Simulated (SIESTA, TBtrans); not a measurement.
**Transport through point contact of two Pt(111) tips, apexes (Pt and Pt) 2.81 Å apart as built, 3 x 3 cell (relaxed at zero bias, lead layers held)**

The experiment to be met: the conductance histogram of clean platinum break junctions at 4.2 K has a large peak at 1.4 to 1.8 G0, from contacts of one atom (Measurement of the conductance of a hydrogen molecule (2002), arXiv cond-mat/0208407). Aim: how much does the transmission of point contact of two Pt(111) tips, apexes (Pt and Pt) 2.81 Å apart as built, 3 x 3 cell (relaxed at zero bias, lead layers held) hang on the level of theory, and what does each level cost? The current runs along the third cell vector; the first and last atoms are layers of the leads.

Main program and level: SIESTA 5.4.2 and TBtrans 5.4.2; PBE, numerical atomic orbitals (SZP), PseudoDojo norm-conserving files converted to PSML; other levels are named step by step, in the first sound run; inputs show where later runs differ.

### Step 1. The structure

The cell holds 71 atoms: 71 Pt. Cell: a = 8.422 Å, b = 8.422 Å, c = 25.502 Å, α = 90.0°, β = 90.0°, γ = 60.0°. Regions: left electrode layer, 27 atoms (27 Pt); scattering region, 17 atoms (17 Pt); right electrode layer, 27 atoms (27 Pt). The structure's axis is c.

### Step 2. Relaxation with the leads held

Contact distances set the coupling to the leads, so they are relaxed before any transport step; the lead layers are held so that they stay copies of the electrode cell.

Input file RELAX.fdf:

```
SystemLabel RELAX
NumberOfAtoms 71
NumberOfSpecies 1
%block ChemicalSpeciesLabel
  1 78 Pt
%endblock ChemicalSpeciesLabel
LatticeConstant 1.0 Ang
%block LatticeVectors
  8.421642 0.000000 0.000000
  4.210821 7.293356 0.000000
  0.000000 0.000000 25.501598
%endblock LatticeVectors
AtomicCoordinatesFormat Ang
%block AtomicCoordinatesAndAtomicSpecies
  0.000000 0.000000 1.146040 1
  1.403607 2.431119 1.146040 1
  2.807214 4.862237 1.146040 1
  2.807214 0.000000 1.146040 1
  4.210821 2.431119 1.146040 1
  5.614428 4.862237 1.146040 1
  5.614428 0.000000 1.146040 1
  7.018035 2.431119 1.146040 1
  8.421642 4.862237 1.146040 1
  1.403607 0.810373 3.438121 1
  2.807214 3.241491 3.438121 1
  4.210821 5.672610 3.438121 1
  4.210821 0.810373 3.438121 1
  5.614428 3.241491 3.438121 1
  7.018035 5.672610 3.438121 1
  7.018035 0.810373 3.438121 1
  8.421642 3.241491 3.438121 1
  9.825249 5.672610 3.438121 1
  2.807214 1.620746 5.730201 1
  4.210821 4.051864 5.730201 1
  5.614428 6.482983 5.730201 1
  5.614428 1.620746 5.730201 1
  7.018035 4.051864 5.730201 1
  8.421642 6.482983 5.730201 1
  8.421642 1.620746 5.730201 1
  9.825249 4.051864 5.730201 1
  11.228856 6.482983 5.730201 1
  4.210821 2.431119 8.022282 1
  5.614428 4.862237 8.022282 1
  7.018035 2.431119 8.022282 1
  5.614428 3.241491 10.199759 1
  5.614428 3.241491 13.009759 1
  4.210821 2.431119 15.187235 1
  5.614428 4.862237 15.187235 1
  7.018035 2.431119 15.187235 1
  2.807214 1.620746 17.479316 1
  4.210821 4.051864 17.479316 1
  5.614428 6.482983 17.479316 1
  5.614428 1.620746 17.479316 1
  7.018035 4.051864 17.479316 1
  8.421642 6.482983 17.479316 1
  8.421642 1.620746 17.479316 1
  9.825249 4.051864 17.479316 1
  11.228856 6.482983 17.479316 1
  0.000000 0.000000 19.771396 1
  1.403607 2.431119 19.771396 1
  2.807214 4.862237 19.771396 1
  2.807214 0.000000 19.771396 1
  4.210821 2.431119 19.771396 1
  5.614428 4.862237 19.771396 1
  5.614428 0.000000 19.771396 1
  7.018035 2.431119 19.771396 1
  8.421642 4.862237 19.771396 1
  1.403607 0.810373 22.063477 1
  2.807214 3.241491 22.063477 1
  4.210821 5.672610 22.063477 1
  4.210821 0.810373 22.063477 1
  5.614428 3.241491 22.063477 1
  7.018035 5.672610 22.063477 1
  7.018035 0.810373 22.063477 1
  8.421642 3.241491 22.063477 1
  9.825249 5.672610 22.063477 1
  2.807214 1.620746 24.355557 1
  4.210821 4.051864 24.355557 1
  5.614428 6.482983 24.355557 1
  5.614428 1.620746 24.355557 1
  7.018035 4.051864 24.355557 1
  8.421642 6.482983 24.355557 1
  8.421642 1.620746 24.355557 1
  9.825249 4.051864 24.355557 1
  11.228856 6.482983 24.355557 1
%endblock AtomicCoordinatesAndAtomicSpecies
XC.Functional GGA
XC.Authors PBE
PAO.BasisSize SZP
PAO.EnergyShift 0.01 Ry
PAO.SplitNorm 0.15
Mesh.Cutoff 200 Ry
ElectronicTemperature 1000 K
Spin non-polarized
MaxSCFIterations 70
SCF.MustConverge true
SCF.DM.Tolerance 0.001
SCF.H.Tolerance 0.01 eV
SCF.Mixer.Method Pulay
SCF.Mixer.Weight 0.05
SCF.Mixer.History 10
WriteMullikenPop 1
%block kgrid.MonkhorstPack
  2 0 0 0.0
  0 2 0 0.0
  0 0 1 0.0
%endblock kgrid.MonkhorstPack
MD.TypeOfRun Broyden
MD.Steps 30
MD.MaxForceTol 0.06 eV/Ang
MD.MaxDispl 0.15 Ang
Geometry.Must.Converge false
WriteForces true
WriteMDXmol true
%block Geometry.Constraints
  atom [1 -- 27]
  atom [36 -- 71]
%endblock Geometry.Constraints
```

Command:

```console
> OMP_NUM_THREADS=1 mpirun -n 8 siesta RELAX.fdf > relax.out
```

The program printed:

```text
[set-up: chosen lines alone; mixer, timer, moment and ruler lines and repeats of a warning are left out throughout]
                           *  WELCOME TO SIESTA  *
reinit: Reading from file RELAX.fdf
reinit: System Label: RELAX
Semicore shell(s) with  8 electrons included in the valence for Pt
%block PAO.Basis                 # Define Basis set
# WARNING: This information might be incomplete!
Pt                    5                    # Species label, number of l-shells
 n=5   0   1                         # n, l, Nzeta
   2.496
   1.000
 n=6   0   1                         # n, l, Nzeta
   6.393
   1.000
 n=5   1   1                         # n, l, Nzeta
   2.949
   1.000
 n=6   1   1                         # n, l, Nzeta
   6.393
   1.000
 n=5   2   1                         # n, l, Nzeta
   4.859
   1.000
%endblock PAO.Basis
siesta: System type = bulk
initatomlists: Number of atoms, orbitals, and projectors:     71   923  2272
redata: Spin configuration                          = none
redata: Mesh Cutoff                                 =   200.0000 Ry
redata: Max. number of SCF Iter                     =       70
Total number of electrons:  1278.000000
siesta: k-grid: Number of k-points = 4
  [ 1 -- 27 ]
  [ 36 -- 71 ]
                        Begin Broyden opt. move =      0
Attempting to read DM from file... Failed...
InitMesh: MESH = 64 x 64 x 240 = 983040
InitMesh: Mesh cutoff (required, used) =   200.000   212.817 Ry
[...]
iscf     Eharris(eV)        E_KS(eV)     FreeEng(eV)     dDmax    Ef(eV) dHmax(eV)
   scf:    1  -248941.579610  -251089.547611  -251091.468552  0.679960  0.194205 95.463748
   scf:    2  -198700.700612  -236802.295899  -236803.590605  1.819088 -0.104505399.484032
   scf:    3  -251131.185771  -252029.026337  -252031.795704  1.779165 -0.413934 27.254719
   scf:    4  -252013.745981  -252021.606455  -252024.373722  0.006699 -0.406748 28.977830
   scf:    5  -252016.159808  -252020.014180  -252022.785230  0.014149 -0.391259 25.683311
   scf:    6  -250903.550871  -251819.225960  -251821.755377  0.686041 -1.774301 60.904277
   scf:    7  -252128.413937  -252039.011656  -252041.702513  0.229998 -1.843355 27.044817
   scf:    8  -251783.271201  -252063.298867  -252065.961990  0.561891 -2.083997 31.328122
   scf:    9  -252161.555291  -252145.031215  -252147.943213  0.089112 -2.507592 17.013934
   scf:   10  -252153.963214  -252169.342176  -252172.246858  0.130094 -2.646410 13.756906
   scf:   11  -252171.168766  -252180.281626  -252183.249161  0.084225 -2.915400  8.351107
   scf:   12  -252187.340093  -252187.796760  -252190.804616  0.091178 -2.916858  2.278684
[... 104 or more further cycles, with the geometry moves between them ...]
   scf:   11  -252189.781607  -252189.781276  -252192.932441  0.000553 -2.987421  0.020458
   scf:   12  -252189.781306  -252189.781291  -252192.932456  0.000097 -2.987478  0.017427
   scf:   13  -252189.781258  -252189.781290  -252192.932489  0.000096 -2.987481  0.003044
SCF Convergence by DM+H criterion
max |DM_out - DM_in|         :     0.0000956428
max |H_out - H_in|      (eV) :     0.0030439650
SCF cycle converged after 13 iterations
[...]
siesta: E_KS(eV) =          -252189.7813
[...]
Max    0.077972    constrained
[...]
[... cut ...]
[...]
outcoor: Relaxed atomic coordinates (Ang):
[...]
siesta: Final energy (eV):
siesta:  Band Struct. =  -42424.636109
siesta:       Kinetic =   71748.356284
siesta:       Hartree =  424125.256350
siesta:         Edftu =       0.000000
siesta:       Eso     =       0.000000
siesta:    Ext. field =       0.000000
siesta:         Exch. =  -43055.377533
siesta:         Corr. =   -2772.574551
siesta:     Bulk bias =       0.000000
siesta:   Exch.-corr. =  -45827.952084
siesta:  Ion-electron = -929601.866983
siesta:       Ion-ion =  227366.424373
siesta:       Ekinion =       0.000000
siesta: D3 dispersion =       0.000000
siesta:         Total = -252189.782059
siesta:         Fermi =      -2.987533
[...]
WARNING: BASIS_ENTHALPY and BASIS_HARRIS_ENTHALPY files are deprecated. They will be removed in future releases.
[...]
Job completed
Job completed
```

Elapsed: 10 min, on 8 MPI ranks of Arm Neoverse V1, shared host; peak memory 1.8 GiB.

Relaxation path:

```csv
step,energy less that of the first step (eV)
1,0.0000
2,-0.2290
3,-0.4318
4,-0.4481
5,-0.3942
7,-0.4190
8,-0.4686
9,-0.4780
10,-0.4787
11,-0.4784
```

The atoms that moved most (Å):

```csv
atom,dx,dy,dz,length
Pt29,-0.002,-0.056,-0.108,0.122
Pt30,-0.050,0.026,-0.108,0.122
Pt28,0.048,0.028,-0.109,0.122
Pt31,0.000,0.000,-0.120,0.120
Pt33,0.056,0.032,0.087,0.109
Pt34,-0.002,-0.057,0.091,0.107
Pt35,-0.051,0.027,0.091,0.107
Pt32,0.003,0.002,0.099,0.099
```

This step gave:

```yaml
free_energy: -252192.9329 eV
fermi_energy: -2.988 eV
orbitals: 923
largest_force_component_on_a_free_atom: 0.05669 eV/Å
geometry_steps: 12
```

The path lists 10 of the run's 12 geometries, picked evenly, with step numbers rebuilt afterwards that can be off by one. From the first geometry to the last the energy changes by -0.479 eV.

### Step 3. The electrode

This step: PBE, numerical atomic orbitals (SZP), PseudoDojo norm-conserving files converted to PSML; periodic bulk run (SIESTA 5.4.2).

System of this step: principal layer of the lead. The cell holds 27 atoms: 27 Pt. Cell: a = 8.422 Å, b = 8.422 Å, c = 6.876 Å, α = 90.0°, β = 90.0°, γ = 60.0°. The structure's axis is c.

First the electrode alone: a periodic run of one principal layer, saved for the self-energies. Its Fermi level is the reference for all that follows.

Input file ELEC.fdf:

```
SystemLabel ELEC
NumberOfAtoms 27
NumberOfSpecies 1
%block ChemicalSpeciesLabel
  1 78 Pt
%endblock ChemicalSpeciesLabel
LatticeConstant 1.0 Ang
%block LatticeVectors
  8.421642 0.000000 0.000000
  4.210821 7.293356 0.000000
  0.000000 0.000000 6.876242
%endblock LatticeVectors
AtomicCoordinatesFormat Ang
%block AtomicCoordinatesAndAtomicSpecies
  0.000000 0.000000 1.146040 1
  1.403607 2.431119 1.146040 1
  2.807214 4.862237 1.146040 1
  2.807214 0.000000 1.146040 1
  4.210821 2.431119 1.146040 1
  5.614428 4.862237 1.146040 1
  5.614428 0.000000 1.146040 1
  7.018035 2.431119 1.146040 1
  8.421642 4.862237 1.146040 1
  1.403607 0.810373 3.438121 1
  2.807214 3.241491 3.438121 1
  4.210821 5.672610 3.438121 1
  4.210821 0.810373 3.438121 1
  5.614428 3.241491 3.438121 1
  7.018035 5.672610 3.438121 1
  7.018035 0.810373 3.438121 1
  8.421642 3.241491 3.438121 1
  9.825249 5.672610 3.438121 1
  2.807214 1.620746 5.730201 1
  4.210821 4.051864 5.730201 1
  5.614428 6.482983 5.730201 1
  5.614428 1.620746 5.730201 1
  7.018035 4.051864 5.730201 1
  8.421642 6.482983 5.730201 1
  8.421642 1.620746 5.730201 1
  9.825249 4.051864 5.730201 1
  11.228856 6.482983 5.730201 1
%endblock AtomicCoordinatesAndAtomicSpecies
XC.Functional GGA
XC.Authors PBE
PAO.BasisSize SZP
PAO.EnergyShift 0.01 Ry
PAO.SplitNorm 0.15
Mesh.Cutoff 250 Ry
ElectronicTemperature 300 K
Spin non-polarized
MaxSCFIterations 200
SCF.MustConverge true
SCF.DM.Tolerance 0.0001
SCF.H.Tolerance 0.001 eV
SCF.Mixer.Method Pulay
SCF.Mixer.Weight 0.05
SCF.Mixer.History 10
WriteMullikenPop 1
%block kgrid.MonkhorstPack
  3 0 0 0.0
  0 3 0 0.0
  0 0 14 0.0
%endblock kgrid.MonkhorstPack
Diag.ParallelOverK true
TS.HS.Save true
TS.DE.Save true
```

Command:

```console
> OMP_NUM_THREADS=1 mpirun -n 8 siesta ELEC.fdf > periodic.lead.out
```

The program printed:

```text
[set-up: chosen lines alone; mixer, timer, moment and ruler lines and repeats of a warning are left out throughout]
                           *  WELCOME TO SIESTA  *
reinit: Reading from file ELEC.fdf
reinit: System Label: ELEC
Semicore shell(s) with  8 electrons included in the valence for Pt
%block PAO.Basis                 # Define Basis set
# WARNING: This information might be incomplete!
Pt                    5                    # Species label, number of l-shells
 n=5   0   1                         # n, l, Nzeta
   2.496
   1.000
 n=6   0   1                         # n, l, Nzeta
   6.393
   1.000
 n=5   1   1                         # n, l, Nzeta
   2.949
   1.000
 n=6   1   1                         # n, l, Nzeta
   6.393
   1.000
 n=5   2   1                         # n, l, Nzeta
   4.859
   1.000
%endblock PAO.Basis
siesta: System type = bulk
initatomlists: Number of atoms, orbitals, and projectors:     27   351   864
redata: Spin configuration                          = none
redata: Mesh Cutoff                                 =   250.0000 Ry
redata: Max. number of SCF Iter                     =      200
Total number of electrons:   486.000000
siesta: k-grid: Number of k-points = 68
Attempting to read DM from file... Failed...
InitMesh: MESH = 72 x 72 x 72 = 373248
InitMesh: Mesh cutoff (required, used) =   250.000   269.347 Ry
[...]
iscf     Eharris(eV)        E_KS(eV)     FreeEng(eV)     dDmax    Ef(eV) dHmax(eV)
   scf:    1   -95848.137354   -95884.582461   -95884.681098  0.682206  0.496857  7.724562
   scf:    2   -95892.780430   -95888.712330   -95888.811307  0.016221  0.284649  7.123849
   scf:    3   -95926.729194   -95912.884741   -95913.001037  0.149248 -2.229635  0.241630
   scf:    4   -95912.632962   -95912.823962   -95912.939451  0.014785 -1.967683  0.546294
   scf:    5   -95913.002762   -95912.921680   -95913.038725  0.007637 -2.090298  0.206142
   scf:    6   -95912.952314   -95912.938969   -95913.056242  0.002711 -2.139750  0.061328
   scf:    7   -95912.941450   -95912.940339   -95913.057578  0.001189 -2.155388  0.019893
   scf:    8   -95912.940383   -95912.940361   -95913.057602  0.000034 -2.156011  0.018256
   scf:    9   -95912.940414   -95912.940388   -95913.057628  0.000035 -2.156590  0.016651
   scf:   10   -95912.940535   -95912.940465   -95913.057705  0.000127 -2.158791  0.010664
   scf:   11   -95912.940547   -95912.940513   -95913.057755  0.000188 -2.162118  0.001733
mix: Pulay -- inversion failed, > SVD [rank/size] 3 / 9
   scf:   12   -95912.940513   -95912.940513   -95913.057756  0.000035 -2.162717  0.000055
SCF Convergence by DM+H criterion
max |DM_out - DM_in|         :     0.0000349431
max |H_out - H_in|      (eV) :     0.0000546901
SCF cycle converged after 12 iterations
[...]
siesta: E_KS(eV) =           -95912.9405
[...]
Max    0.000010    constrained
[...]
siesta: Final energy (eV):
siesta:  Band Struct. =  -15829.882158
siesta:       Kinetic =   27268.218637
siesta:       Hartree =   14294.150230
siesta:         Edftu =       0.000000
siesta:       Eso     =       0.000000
siesta:    Ext. field =       0.000000
siesta:         Exch. =  -16374.368617
siesta:         Corr. =   -1059.555918
siesta:     Bulk bias =       0.000000
siesta:   Exch.-corr. =  -17433.924535
siesta:  Ion-electron =  -59194.499814
siesta:       Ion-ion =  -60846.885030
siesta:       Ekinion =       0.000000
siesta: D3 dispersion =       0.000000
siesta:         Total =  -95912.940513
siesta:         Fermi =      -2.162717
[...]
WARNING: BASIS_ENTHALPY and BASIS_HARRIS_ENTHALPY files are deprecated. They will be removed in future releases.
[...]
Mulliken Atomic Populations:
Atom #   charge [q] valence [e]  Species
     1    -0.000000   18.000000  Pt
     2     0.000000   18.000000  Pt
     3     0.000000   18.000000  Pt
     4    -0.000000   18.000000  Pt
     5     0.000000   18.000000  Pt
     6     0.000000   18.000000  Pt
     7    -0.000000   18.000000  Pt
     8     0.000000   18.000000  Pt
     9     0.000000   18.000000  Pt
    10    -0.000000   18.000000  Pt
    11    -0.000000   18.000000  Pt
    12     0.000000   18.000000  Pt
    13    -0.000000   18.000000  Pt
    14    -0.000000   18.000000  Pt
    15     0.000000   18.000000  Pt
    16    -0.000000   18.000000  Pt
    17    -0.000000   18.000000  Pt
    18     0.000000   18.000000  Pt
    19    -0.000000   18.000000  Pt
    20    -0.000000   18.000000  Pt
    21     0.000000   18.000000  Pt
    22    -0.000000   18.000000  Pt
    23    -0.000000   18.000000  Pt
    24     0.000000   18.000000  Pt
    25    -0.000000   18.000000  Pt
    26    -0.000000   18.000000  Pt
    27     0.000000   18.000000  Pt
--------------------
 Total    -0.000000
[...]
Job completed
Job completed
```

The job ended after 28 s (8 MPI ranks; peak memory 1.6 GiB).

This step gave:

```
free energy                                    : -95913.0578 eV
Fermi energy                                   : -2.163 eV
orbitals                                       : 351
largest coupling past the next principal layer : 0 eV
```

SIESTA lists orbital radii in bohr. The longest on the lead's atoms, 6.39 bohr, is 3.38 Å, so two such orbitals overlap up to 6.77 Å; the nearest atoms of layers two apart are 9.31 Å apart. The projectors of the pseudopotentials let the Hamiltonian reach a little farther than the overlap.

The open system couples each principal layer to its neighbours alone. The stored Hamiltonian has no element past the next layer.

(Continued in part 2 of 3.)

[Logs are printed without paths, hosts, clocks, repeated set-up lines and the standing remarks that a program may print on its own settings, such as how far it seeks lower states.]

[Hosts, paths, dates, database ids (printed as entryN), source tags and the programs' standing remarks are cut or masked in the printed files.]

[The hand estimate by Mott's formula is printed only where it lies within 25 % of the full integral.]
